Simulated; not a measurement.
## PtSeS (model structure): second-harmonic generation and kin

How strongly does PtSeS (model structure) double the frequency of light? The cell was made here by substitution or stacking, whether or not such a phase is known.

Program: an electronic-structure code. Level of theory: DFT, PBE, plane-wave PAW, default files, scalar-relativistic, independent-particle optical response without local fields. Results are calculated unless marked as measured.

## (1) Set-up

The cell holds 3 atoms: 1 Pt, 1 Se and 1 S. Its edges and angles: a = 3.590 Å, b = 3.590 Å, c = 28.680 Å, α = 90.0°, β = 90.0°, γ = 120.0°. The Se of the upper face replaced by S in a single layer of PtSe2. Vacuum lies along c. The height across the vacuum is the one that the program set for its solve, not the one typed.

As a file:

```cif
data_structure
_symmetry_space_group_name_H-M 'P 1'
_symmetry_Int_Tables_number 1
_cell_length_a 3.5903
_cell_length_b 3.5903
_cell_length_c 28.6803
_cell_angle_alpha 90.000
_cell_angle_beta 90.000
_cell_angle_gamma 120.000
_cell_volume 320.16
loop_
_atom_site_label
_atom_site_type_symbol
_atom_site_fract_x
_atom_site_fract_y
_atom_site_fract_z
_atom_site_occupancy
Pt1 Pt 0.33333 0.66667 0.32306 1
Se2 Se 0.66667 0.33333 0.28052 1
S3 S 0.00000 0.00000 0.36560 1
```

## (2) Relaxation

Spectra hang on bond lengths, so the cell is first brought to its minimum.

This step: DFT, PBE, plane-wave PAW, default files, scalar-relativistic, relaxation.

Input file input.yaml:

```yaml
crystal:
  lattice:
    - [3.59029255, 0.0, 0.0]
    - [-1.79514628, 3.10928455, 0.0]
    - [0.0, 0.0, 18.531]
  atoms:
    - { symbol: Pt, position: [0.33333333, 0.66666667, 0.5] }
    - { symbol: Se, position: [0.66666667, 0.33333333, 0.43416097] }
    - { symbol: S, position: [0.0, 0.0, 0.56583903] }
  periodic: [true, true, false]
kpoints:
  mp_grid: { grid: [9, 9, 1] }
scf:
  occupations: { method: fermi_dirac, width: 0.05 }
hamiltonian:
  xc: pbe
  pseudopotentials: { kind: paw }
output:
  forces: true
  stress: true
relax:
  f_tol: 0.02
  max_steps: 50
  cell: {}
```

Run with:

```sh
dft run input.yaml --threads 4 --pin off --max-ram 8192MiB --backend cpu --events-out ev --progress --plain --runs-dir out
```

Numbers of over 12 decimals in the logs are rounded to 6 here.

The program printed:

```text
[...]
F+E_penalty+E_count = -18895.25334571 eV   max|allowed force component| = 3.236e-3 eV/Å   (the final SCF, on the basis selected at the relaxed cell)
  cell:  # Å, volume = 332.7451 Å³
    - [3.660151, 2.9429207041216626e-9, 0]
    - [-1.830076, 3.169784, 0]
    - [0, 0, 28.680252]
  atoms:
    - { symbol: Pt, position: [0.333333, 0.666667, 0.324585] }
    - { symbol: Se, position: [0.666667, 0.333333, 0.278002] }
    - { symbol: S, position: [0, 0, 0.366598] }
[key lines of the parts left out:]
SCF converged after 9 iterations
Free energy (F): -18895.253346 eV
Fermi energy:    -5.212432 eV
P = ½ c Tr σ = 0.0104 N/m
```

The job ended after 12 s (4 threads of Intel Xeon 6975P-C (Granite Rapids), shared host; peak memory 0.64 GiB).

With the open boundary the program solves in a cell lengthened to 28.7 Å along the normal; volumes below are of that cell.

Relaxation path:

| step | energy less that of the first step (eV) | largest force component (eV/Å) | volume (Å³) |
| --- | --- | --- | --- |
| 1 | 0.0000 | 1.9667 | 320.16 |
| 2 | -0.1610 | 0.5709 | 330.17 |
| 3 | -0.1815 | 0.1261 | 333.40 |
| 4 | -0.1821 | 0.0230 | 332.80 |
| 5 | -0.1821 | 0.0032 | 332.75 |
| 6* | -0.1825 | 0.0032 | 332.75 |

Relaxation steps marked * repeat the geometry before them on a plane-wave basis chosen anew for their cell, so energy and pressure can jump there.

Forces are held to the 6 operations that the run works with; a distortion that breaks them can't arise in this run.

| cell as run | before | after | change |
| --- | --- | --- | --- |
| a (Å) | 3.590 | 3.660 | +1.9 % |
| b (Å) | 3.590 | 3.660 | +1.9 % |

The atoms that moved most (Å, along periodic axes as changes of fractional coordinates times the final cell, across vacuum about the mean position):

| atom | dx | dy | dz | length |
| --- | --- | --- | --- | --- |
| Se2 | 0.000 | 0.000 | -0.072 | 0.072 |
| Pt1 | 0.000 | 0.000 | 0.044 | 0.044 |
| S3 | 0.000 | 0.000 | 0.029 | 0.029 |

Final coordinates:

```xyz
3
Lattice="3.6602 0.0000 0.0000 -1.8301 3.1698 0.0000 0.0000 0.0000 28.6803" Properties=species:S:1:pos:R:3
Pt    0.0000    2.1132    9.3092
Se    1.8301    1.0566    7.9732
S     0.0000    0.0000   10.5141
```

The relaxation ends with a largest force component of 0.0032 eV/Å.

## (3) Ground state and bands

First the ground state: is it a metal or has it a gap?

This step: DFT, PBE, plane-wave PAW, default files, scalar-relativistic, ground state.

Input file input.yaml:

```yaml
crystal:
  lattice:
    - [3.6601511963, 2.9e-09, 0.0]
    - [-1.8300756007, 3.1697839162, 0.0]
    - [0.0, 0.0, 28.6802522597]
  atoms:
    - { symbol: Pt, position: [0.3333333333, 0.6666666667, 0.3245853065] }
    - { symbol: Se, position: [0.6666666667, 0.3333333333, 0.2780022834] }
    - { symbol: S, position: [0.0, 0.0, 0.3665984461] }
  periodic: [true, true, false]
kpoints:
  mp_grid: { grid: [8, 8, 1] }
  band_path:
    path:
      - [0.0, 0.0, 0.0]
      - [0.5, 0.0, 0.0]
      - [0.33333333, 0.33333333, 0.0]
      - [0.0, 0.0, 0.0]
    npoints: 20
scf:
  occupations: { method: fermi_dirac, width: 0.05 }
  n_extra_bands: 7
hamiltonian:
  xc: pbe
  pseudopotentials: { kind: paw }
output:
  forces: true
  stress: true
  populations: true
  write_bands: true
  write_density: true
  write_potential: true
  elf: true
  volumetric_format: npy
```

The program printed:

```text
[...]
Crystal: 3 atoms, lattice volume = 332.745 Å³
Basis set: ecut = 420 eV, 6491 PW (Γ), exchange–correlation on 50×50×384 points (8 copies of the dense FFT grid, shifted against one another)
Bands: 27, of which v1, the nominal top of the filled ones, is band 20 counted from 1 (19 counted from 0)
[...]
k-points: 10 of 64 (time reversal used)
[...]
SCF 1 converged in 8 iterations: F = -18895.254001 eV  dr2 = 2.81e-8
[...]
SCF converged after 8 iterations
Free energy (F): -18895.254001 eV
[...]
Fermi energy:    -5.212975 eV
[...]
```

Elapsed: 4.9 s, on 4 threads; peak memory 0.8 GiB.

Read-outs, printed or worked out from the files:

| Property | Result |
| --- | --- |
| free energy | -18895.2540 eV |
| Fermi energy | -5.213 eV |
| gap by band count | 1.501 eV |
| electrons | 40 |
| symmetry operations | 6 |
| gap on the path | 1.493 eV |
| least direct gap on the path | 1.600 eV |

There is a gap, 1.49 eV on the path.

## (4) Spectrum

With the density converged, the vertical transitions are summed over the zone.

This step: DFT, PBE, plane-wave PAW, default files, scalar-relativistic, independent-particle optical response without local fields.

input.yaml, the sections that differ from step 3:

```yaml
kpoints:
  mp_grid: { grid: [8, 8, 1] }
scf:
  occupations: { method: fixed }
output:
  optics:
    e_range: [0, 20]
    de: 0.05
    sigma: 0.05
    nscf_kmesh: { grid: [15, 15, 1] }
    bands: { spectra_wanted_up_to: 20 }
# crystal, hamiltonian: as in step 3
```

The program printed:

```text
[...]
Crystal: 3 atoms, lattice volume = 332.745 Å³
Basis set: ecut = 420 eV, 6491 PW (Γ)
Bands: 24, of which v1, the nominal top of the filled ones, is band 20 counted from 1 (19 counted from 0)
Symmetry: 6 space group operations
[...]
k-points: 10 of 64 (time reversal used)
[...]
SCF iter   1: F=—  HF=-18895.252262 eV  |F-HF|=—  |Δ(HF+E_count)|=         —  Δρ=1.19e-3  dr2=3.44e-3  ethr=1.77e-3  ⟨swp⟩=7.4  Hψ=1271  notcnv=0  defer=20
[...]
SCF iter  11: F=-18895.254045 eV  HF=-18895.254045 eV  |F-HF|=2.18e-11  |Δ(HF+E_count)|=  1.75e-10  Δρ=7.66e-8  dr2=8.76e-12  ethr=1.00e-12  ⟨swp⟩=14.7  Hψ=1650  notcnv=0
SCF 1 converged in 11 iterations: F = -18895.254045 eV  dr2 = 8.76e-12
[...]
NSCF: frozen V_eff on 27 k-points
[...]
output.optics: what the bands over the 110 summed would add to eps1, eps2 and the energy-loss function is held between a lower and an upper bound (6 Lanczos steps). eps1, eps2 and their loss function (loss_summed_bands) are given on every row as the summed bands alone make them. Along an axis, on a row where the two bounds hold the loss function to about 1 % of the greater of itself and 0.5 % of |1/eps|, its cell (loss_completed) is given, with the completed eps1 and eps2 that it is formed of (a cell that is left empty reads nan in the table and null in the record). The two bounds hold it so along every axis on all 401 rows up to 20.000 eV. [rest of the remark cut]
SCF converged after 11 iterations
Free energy (F): -18895.254045 eV
[...]
Internal energy: -18895.254045 eV  (E = F + TS)
E sigma→0 (E₀):  -18895.254045 eV
Fermi energy:    -5.973046 eV
[...]
--- Band table (eV; the first three rows and the last of 10) ---
  k-point 0: bands = [... 16 lower, -7.1406, -6.5442, -6.1504, -6.1504, -2.9545, -2.9545, -1.2377, -0.3783]
  k-point 1: bands = [... 16 lower, -7.6186, -6.4597, -6.1295, -6.0062, -3.8142, -3.1761, -0.8190, -0.0288]
  k-point 2: bands = [... 16 lower, -8.1178, -6.5821, -6.4036, -6.1494, -4.4724, -3.3743, -0.2239, 0.1129]
  k-point 9: bands = [... 16 lower, -8.5317, -8.0984, -7.0894, -6.6984, -4.2654, -3.7473, 0.2374, 2.1950]
```

It took 45 s on 4 threads; peak memory 1.6 GiB; 2.8 min of CPU time.

This step gave:

```
static polarisability along x                         : 7.570 Å
onset (0.5 % absorbance, or the direct gap if higher) : 1.621 eV
strongest absorbance peak                             : 6.706 eV
peak absorbance                                       : 19.34 %
least direct gap on the mesh                          : 1.621 eV
bands summed                                          : 110
spectra valid up to                                   : 27.30 eV
program's estimate of the k-sum error in Im epsilon   : 0.07 %
electrons in the f-sum                                : 22.64
```

The absorbance of the free sheet, E ∥ x or y has structure finer than the step of the table below, so its rows give means over 0.5 eV, whole bins alone (the curve runs from 0 to 20 eV). Peaks (eV: height): 2.05: 18.8, 2.90: 18.2, 3.70: 13.0, 4.30: 12.9, 6.70: 19.3, 11.25: 13.4, 12.55: 13.7.

Table of absorbance of the free sheet, E ∥ x or y by photon energy; means over each step:

| photon energy (eV) | absorbance of the free sheet, E ∥ x or y (%) |
| --- | --- |
| 1.0 | 0 |
| 1.5 | 3.24 |
| 2.0 | 15.8 |
| 2.5 | 11.7 |
| 3.0 | 14.2 |
| 3.5 | 10.1 |
| 4.0 | 8.10 |
| 4.5 | 6.61 |
| 5.0 | 6.24 |
| 5.5 | 4.95 |
| 6.0 | 11.0 |
| 6.5 | 16.3 |
| 7.0 | 14.5 |
| 7.5 | 9.74 |
| 8.0 | 6.34 |
| 8.5 | 5.00 |
| 9.0 | 5.02 |
| 9.5 | 6.11 |
| 10.0 | 7.80 |
| 10.5 | 7.59 |
| 11.0 | 9.67 |
| 11.5 | 12.0 |
| 12.0 | 11.1 |
| 12.5 | 12.6 |
| 13.0 | 8.72 |
| 13.5 | 8.04 |
| 14.0 | 7.98 |
| 14.5 | 6.86 |
| 15.0 | 6.34 |
| 15.5 | 5.23 |
| 16.0 | 4.37 |
| 16.5 | 4.40 |
| 17.0 | 4.16 |
| 17.5 | 3.75 |
| 18.0 | 3.34 |
| 18.5 | 3.24 |
| 19.0 | 2.85 |
| 19.5 | 2.65 |

## (5) Second-order susceptibility

Perturbation theory gives the static χ(2) as a third derivative of the energy, with local fields and without empty bands; it vanishes with a centre of inversion.

This step: DFT, PBE, plane-wave PAW, default files, scalar-relativistic, static second-order response by perturbation theory.

input.yaml, as its differences from that of step 4:

```diff
@@ -17,8 +17,3 @@
   pseudopotentials: { kind: paw }
-output:
-  optics:
-    e_range: [0, 20]
-    de: 0.05
-    sigma: 0.05
-    nscf_kmesh: { grid: [15, 15, 1] }
-    bands: { spectra_wanted_up_to: 20 }
+dielectric:
+  raman: true
```

The program printed:

```text
[...]
Crystal: 3 atoms, lattice volume = 332.745 Å³
Basis set: ecut = 420 eV, 6491 PW (Γ), exchange–correlation on 50×50×384 points (8 copies of the dense FFT grid, shifted against one another)
Bands: 24, of which v1, the nominal top of the filled ones, is band 20 counted from 1 (19 counted from 0)
[...]
k-points: 21 of 64 (irreducible under 2 space group operations, time reversal used)
[...]
SCF 1 converged in 10 iterations: F = -18895.254001 eV  dr2 = 8.26e-11
[...]
DFPT response loops at Γ: preconditioner auto → none (the input reference at scf.mixing.eps_inf says where Resta's filter doesn't serve); β = 0.50; Broyden in place of MSR1
[...]
Bands: 21, of which v1, the nominal top of the filled ones, is band 20 counted from 1 (19 counted from 0)
k-points: 105 of 392 (irreducible under 2 space group operations, time reversal used)
[...]
SCF 1 converged in 8 iterations: F = -18895.242265 eV  dr2 = 5.81e-12
[...]
SCF converged after 10 iterations
Free energy (F): -18895.254001 eV
[...]
Fermi energy:    -5.973121 eV
[...]
ε∞ (high-frequency dielectric tensor):
[...]
α∞ (the layer's polarisability for a field applied outside it; Å, Gaussian; ε∞ is over the cell's 28.680 Å):
[...]
solved inside a basis spanned on kpoints, on 14×14×2 k-points: ε∞ is read to err by 1.4e-2, Z* by 1.9e-2 e (field_mesh: kpoints solves on kpoints); Z* is corrected for what the basis lacks
[...]
```

Wall time 5.8 min (4 threads); peak memory 2.4 GiB.

This step gave:

- largest chi(2) component at low energy: 48.99 nm pm/V

Static second-order susceptibility; symmetry ties some of these components together, cell value times cell height. Chi2, by row:

| component | χ(2) (nm·pm/V) |
| --- | --- |
| xxy | 48.99 |
| xxz | 9.03 |
| yyy | -48.99 |
| yyz | 9.03 |

## (6) What came out

- gap on the path: 1.49 eV
- least direct gap on the path: 1.60 eV
- static polarisability along x: 7.57 Å
- onset (0.5 % absorbance, or the direct gap if higher): 1.62 eV
- strongest absorbance peak: 6.71 eV
- peak absorbance: 19.3 %
- largest chi(2) component at low energy (second-order susceptibility): 49.0 nm pm/V

The largest component at low energy is 49.0 nm pm/V. In the base spectrum excitons and phonon-assisted transitions are missing, and so are local fields; PBE gaps are as a rule too small, which pulls the onset down and the polarisability up. In the base run ε includes the program's bounded estimate of what the bands above those summed add. Spin-orbit coupling is left out although heavy atoms are present. In the base run the cell is 28.7 Å high, and the in-plane polarisability is (ε − 1) times that height over 4π; a run in another cell uses its own height.

[Logs are printed without paths, hosts, clocks, repeated set-up lines and the standing remarks that a program may print on its own settings, such as how far it seeks lower states.]

[Hosts, paths, dates, database ids (printed as entryN), source tags and the programs' standing remarks are cut or masked in the printed files.]
